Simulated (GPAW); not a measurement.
# Al2O3 (Corundum): what the settings do to the optical spectrum, part 2 of 2

Settings are changed, step by step, from a base run on Al2O3 (Corundum).

GPAW 26.7.0; DFT, PBE, plane-wave PAW (GPAW data sets), scalar-relativistic, RPA, optical limit.

So far, electronic dielectric constant ε∞, mean over x, y and z (by symmetry where fewer were run): step 4 (dielectric function, RPA) 3.06.

### Step 8. Scissors of 1 eV

df.py

```python
from gpaw.response.df import DielectricFunction

df = DielectricFunction('full.gpw', frequencies={'type': 'nonlinear', 'domega0': 0.03, 'omega2': 8},
                        ecut=50,
                        eta=0.12,
                        nbands=57,
                        eshift=1,
                        txt='df.txt')
for direction in ['x', 'z']:
    df.get_dielectric_function(xc='RPA', direction=direction, filename=f'df_{direction}.csv')
```

Run with:

```sh
> OMP_NUM_THREADS=1 python df.py
```

Numbers of over 12 decimals in the logs are rounded to 6 here.

The log of the run:

```text
Using integrator: PointIntegrator
NonLinearFrequencyDescriptor(from 0.000 to 46.201 eV, 455 points)
Nonperiodic BCs:  [False False False]
Using integrator: PointIntegrator
NonLinearFrequencyDescriptor(from 0.000 to 46.201 eV, 455 points)
Nonperiodic BCs:  [False False False]

Calculating chi0 body with:
    Ground state adapter containing:
    Number of spins: 1
    Number of kpoints: 343
    Number of irreducible kpoints: 60
    Number of completely occupied states: 24
    Number of partially occupied states: 24

    Linear response parametrization:
    q_c: [0.0, 0.0, 0.0]
[...]
Calculating chi0 optical extensions with:
    Ground state adapter containing:
    Number of spins: 1
    Number of kpoints: 343
    Number of irreducible kpoints: 60
    Number of completely occupied states: 24
    Number of partially occupied states: 24

    Linear response parametrization:
    Number of frequency points: 455
    Planewave cutoff: 50.0
    Number of bands: 57
    Number of planewaves: 65
    Broadening (eta): 0.12
Integrating chi0 head and wings.

Symmetries of q_c:
    Direct symmetries (Uq -> q): 6
    Indirect symmetries (TUq -> q): 0
In total 6 allowed symmetries.

60 groups of equivalent kpoints. 82.507289% reduction.

Integral kind: spectral function wings
```

The job ended after 42 s (1 thread of Arm Neoverse V2, shared host; peak memory 0.31 GiB).

Numbers from this step:

| Property | Result |
| --- | --- |
| electronic dielectric constant ε∞, mean over x, y and z (by symmetry where fewer were run) | 2.910 |

The runs together, line E ∥ x. Table of Im ε, E ∥ x by photon energy; read off at these points:

| photon energy (eV) | base run | scissors of 1 eV |
| --- | --- | --- |
| 0.00 | 0 | 0 |
| 0.50 | 0.00166 | 0.00128 |
| 1.00 | 0.00337 | 0.00258 |
| 1.50 | 0.00518 | 0.00395 |
| 2.00 | 0.00714 | 0.00540 |
| 2.50 | 0.00935 | 0.00700 |
| 3.00 | 0.0119 | 0.00878 |
| 3.50 | 0.0150 | 0.0108 |
| 4.00 | 0.0189 | 0.0133 |
| 4.50 | 0.0241 | 0.0162 |
| 5.00 | 0.0317 | 0.0200 |
| 5.50 | 0.0454 | 0.0251 |
| 6.00 | 0.0926 | 0.0327 |
| 6.50 | 0.278 | 0.0463 |
| 7.00 | 0.487 | 0.0933 |
| 7.50 | 0.981 | 0.280 |
| 8.00 | 0.721 | 0.487 |
| 8.50 | 1.43 | 0.986 |
| 8.64 | 1.70 | 1.02 |
| 9.00 | 1.05 | 0.725 |
| 9.50 | 2.13 | 1.43 |
| 10.00 | 2.86 | 1.05 |
| 10.50 | 3.55 | 2.12 |
| 11.00 | 4.81 | 2.86 |
| 11.25 | 5.09 | 3.18 |
| 11.50 | 4.89 | 3.55 |
| 12.00 | 4.22 | 4.81 |
| 12.26 | 4.45 | 5.08 |
| 12.50 | 4.32 | 4.89 |
| 13.00 | 3.60 | 4.21 |
| 13.50 | 2.97 | 4.31 |

ε∞ goes from 3.06 to 2.91, at about the same cost with the bands' step included (this step alone took 42 s, against 43 s).

The most distinct maxima of the Im ε, E ∥ x (base run) lie at 8.64 and 11.25 eV, the highest at 11.3 eV. 

### Step 9. Scissors of 1.5 eV

df.py, as its differences from that of step 8:

```diff
@@ -6,3 +6,3 @@
                         nbands=57,
-                        eshift=1,
+                        eshift=1.5,
                         txt='df.txt')
```

Run with:

```sh
> OMP_NUM_THREADS=1 python df.py
```

The log of the run:

```text
Using integrator: PointIntegrator
NonLinearFrequencyDescriptor(from 0.000 to 46.201 eV, 455 points)
Nonperiodic BCs:  [False False False]
Using integrator: PointIntegrator
NonLinearFrequencyDescriptor(from 0.000 to 46.201 eV, 455 points)
Nonperiodic BCs:  [False False False]

Calculating chi0 body with:
    Ground state adapter containing:
    Number of spins: 1
    Number of kpoints: 343
    Number of irreducible kpoints: 60
    Number of completely occupied states: 24
    Number of partially occupied states: 24

    Linear response parametrization:
    q_c: [0.0, 0.0, 0.0]
[...]
Calculating chi0 optical extensions with:
    Ground state adapter containing:
    Number of spins: 1
    Number of kpoints: 343
    Number of irreducible kpoints: 60
    Number of completely occupied states: 24
    Number of partially occupied states: 24

    Linear response parametrization:
    Number of frequency points: 455
    Planewave cutoff: 50.0
    Number of bands: 57
    Number of planewaves: 65
    Broadening (eta): 0.12
Integrating chi0 head and wings.

Symmetries of q_c:
    Direct symmetries (Uq -> q): 6
    Indirect symmetries (TUq -> q): 0
In total 6 allowed symmetries.

60 groups of equivalent kpoints. 82.507289% reduction.

Integral kind: spectral function wings
```

Elapsed: 42 s, on 1 thread; peak memory 0.31 GiB.

Read-outs, printed or worked out from the files:

| Item | Value |
| --- | --- |
| electronic dielectric constant ε∞, mean over x, y and z (by symmetry where fewer were run) | 2.845 |

The Im ε, E ∥ x has structure finer than the step of the table below, so its rows give means over 0.5 eV, whole bins alone (the curve runs from 0 to 14.0 eV). Peaks (eV: height): base run 8.64: 1.70, 11.25: 5.10; scissors of 1.5 eV 10.10: 1.68, 12.75: 5.10.

The runs together, line E ∥ x. Im ε, E ∥ x against photon energy; means over each step:

| photon energy (eV) | base run | scissors of 1.5 eV |
| --- | --- | --- |
| 0.5 | 0.00166 | 0.00113 |
| 1.0 | 0.00337 | 0.00229 |
| 1.5 | 0.00518 | 0.00349 |
| 2.0 | 0.00715 | 0.00476 |
| 2.5 | 0.00937 | 0.00614 |
| 3.0 | 0.0119 | 0.00767 |
| 3.5 | 0.0150 | 0.00940 |
| 4.0 | 0.0189 | 0.0114 |
| 4.5 | 0.0242 | 0.0138 |
| 5.0 | 0.0320 | 0.0167 |
| 5.5 | 0.0463 | 0.0205 |
| 6.0 | 0.111 | 0.0256 |
| 6.5 | 0.363 | 0.0333 |
| 7.0 | 0.559 | 0.0475 |
| 7.5 | 0.951 | 0.112 |
| 8.0 | 0.831 | 0.364 |
| 8.5 | 1.38 | 0.559 |
| 9.0 | 1.24 | 0.949 |
| 9.5 | 2.10 | 0.831 |
| 10.0 | 2.83 | 1.38 |
| 10.5 | 3.64 | 1.24 |
| 11.0 | 4.84 | 2.10 |
| 11.5 | 4.84 | 2.83 |
| 12.0 | 4.32 | 3.65 |
| 12.5 | 4.17 | 4.84 |
| 13.0 | 3.49 | 4.84 |
| 13.5 | 2.97 | 4.32 |

ε∞ goes from 3.06 to 2.85, at about the same cost with the bands' step included (this step alone took 42 s, against 43 s).

### Step 10. The ladder

Times include the step that made the bands; memory is that of the last step alone.

Times are for 1 thread of Arm Neoverse V2, shared host. Results by setting:

| no. | run | electronic dielectric constant ε∞, mean over x, y and z (by symmetry where fewer were run) | time | memory (GiB) |
| --- | --- | --- | --- | --- |
| 1 | dielectric function, RPA | 3.055 | 4.5 min | 0.3 |
| 2 | scissors of 0.25 eV | 3.016 | 4.5 min | 0.3 |
| 3 | scissors of 0.5 eV | 2.979 | 4.5 min | 0.31 |
| 4 | scissors of 0.75 eV | 2.944 | 4.5 min | 0.3 |
| 5 | scissors of 1 eV | 2.910 | 4.5 min | 0.31 |
| 6 | scissors of 1.5 eV | 2.845 | 4.5 min | 0.31 |

### Step 11. What came out

```
electronic dielectric constant ε∞, mean over x, y and z (by symmetry where fewer were run) (RPA) : 3.06
```

What this shows: ε∞ moves most in “scissors of 1.5 eV” (-7 %), “scissors of 1 eV” (-5 %) and “scissors of 0.75 eV” (-4 %). On the mesh the gap is 6.21 eV and the least direct gap 6.21 eV. Across the runs of step 10 the electronic dielectric constant ε∞, mean over x, y and z (by symmetry where fewer were run) runs from 2.85 (scissors of 1.5 eV) to 3.06 (dielectric function, RPA). Excitons and phonon-assisted transitions are missing; PBE gaps are as a rule too small, which pulls the onset down and ε∞ up. In this version of GPAW the matrix elements of the optical limit are incomplete, which can lower ε − 1 by up to a tenth where first-row anions or d states rule, and shift it by more in d metals. In the base run the sum runs over mesh points 0.23 Å⁻¹ apart with no interpolation, so peaks are partly noise of the mesh and static values carry its error.

[Machine, clock and banner lines and Python warnings are left out of the logs.]

[Logs are printed without paths, hosts, clocks, repeated set-up lines and the standing remarks that a program may print on its own settings, such as how far it seeks lower states.]

[Hosts, paths, dates, database ids (printed as entryN), source tags and the programs' standing remarks are cut or masked in the printed files.]
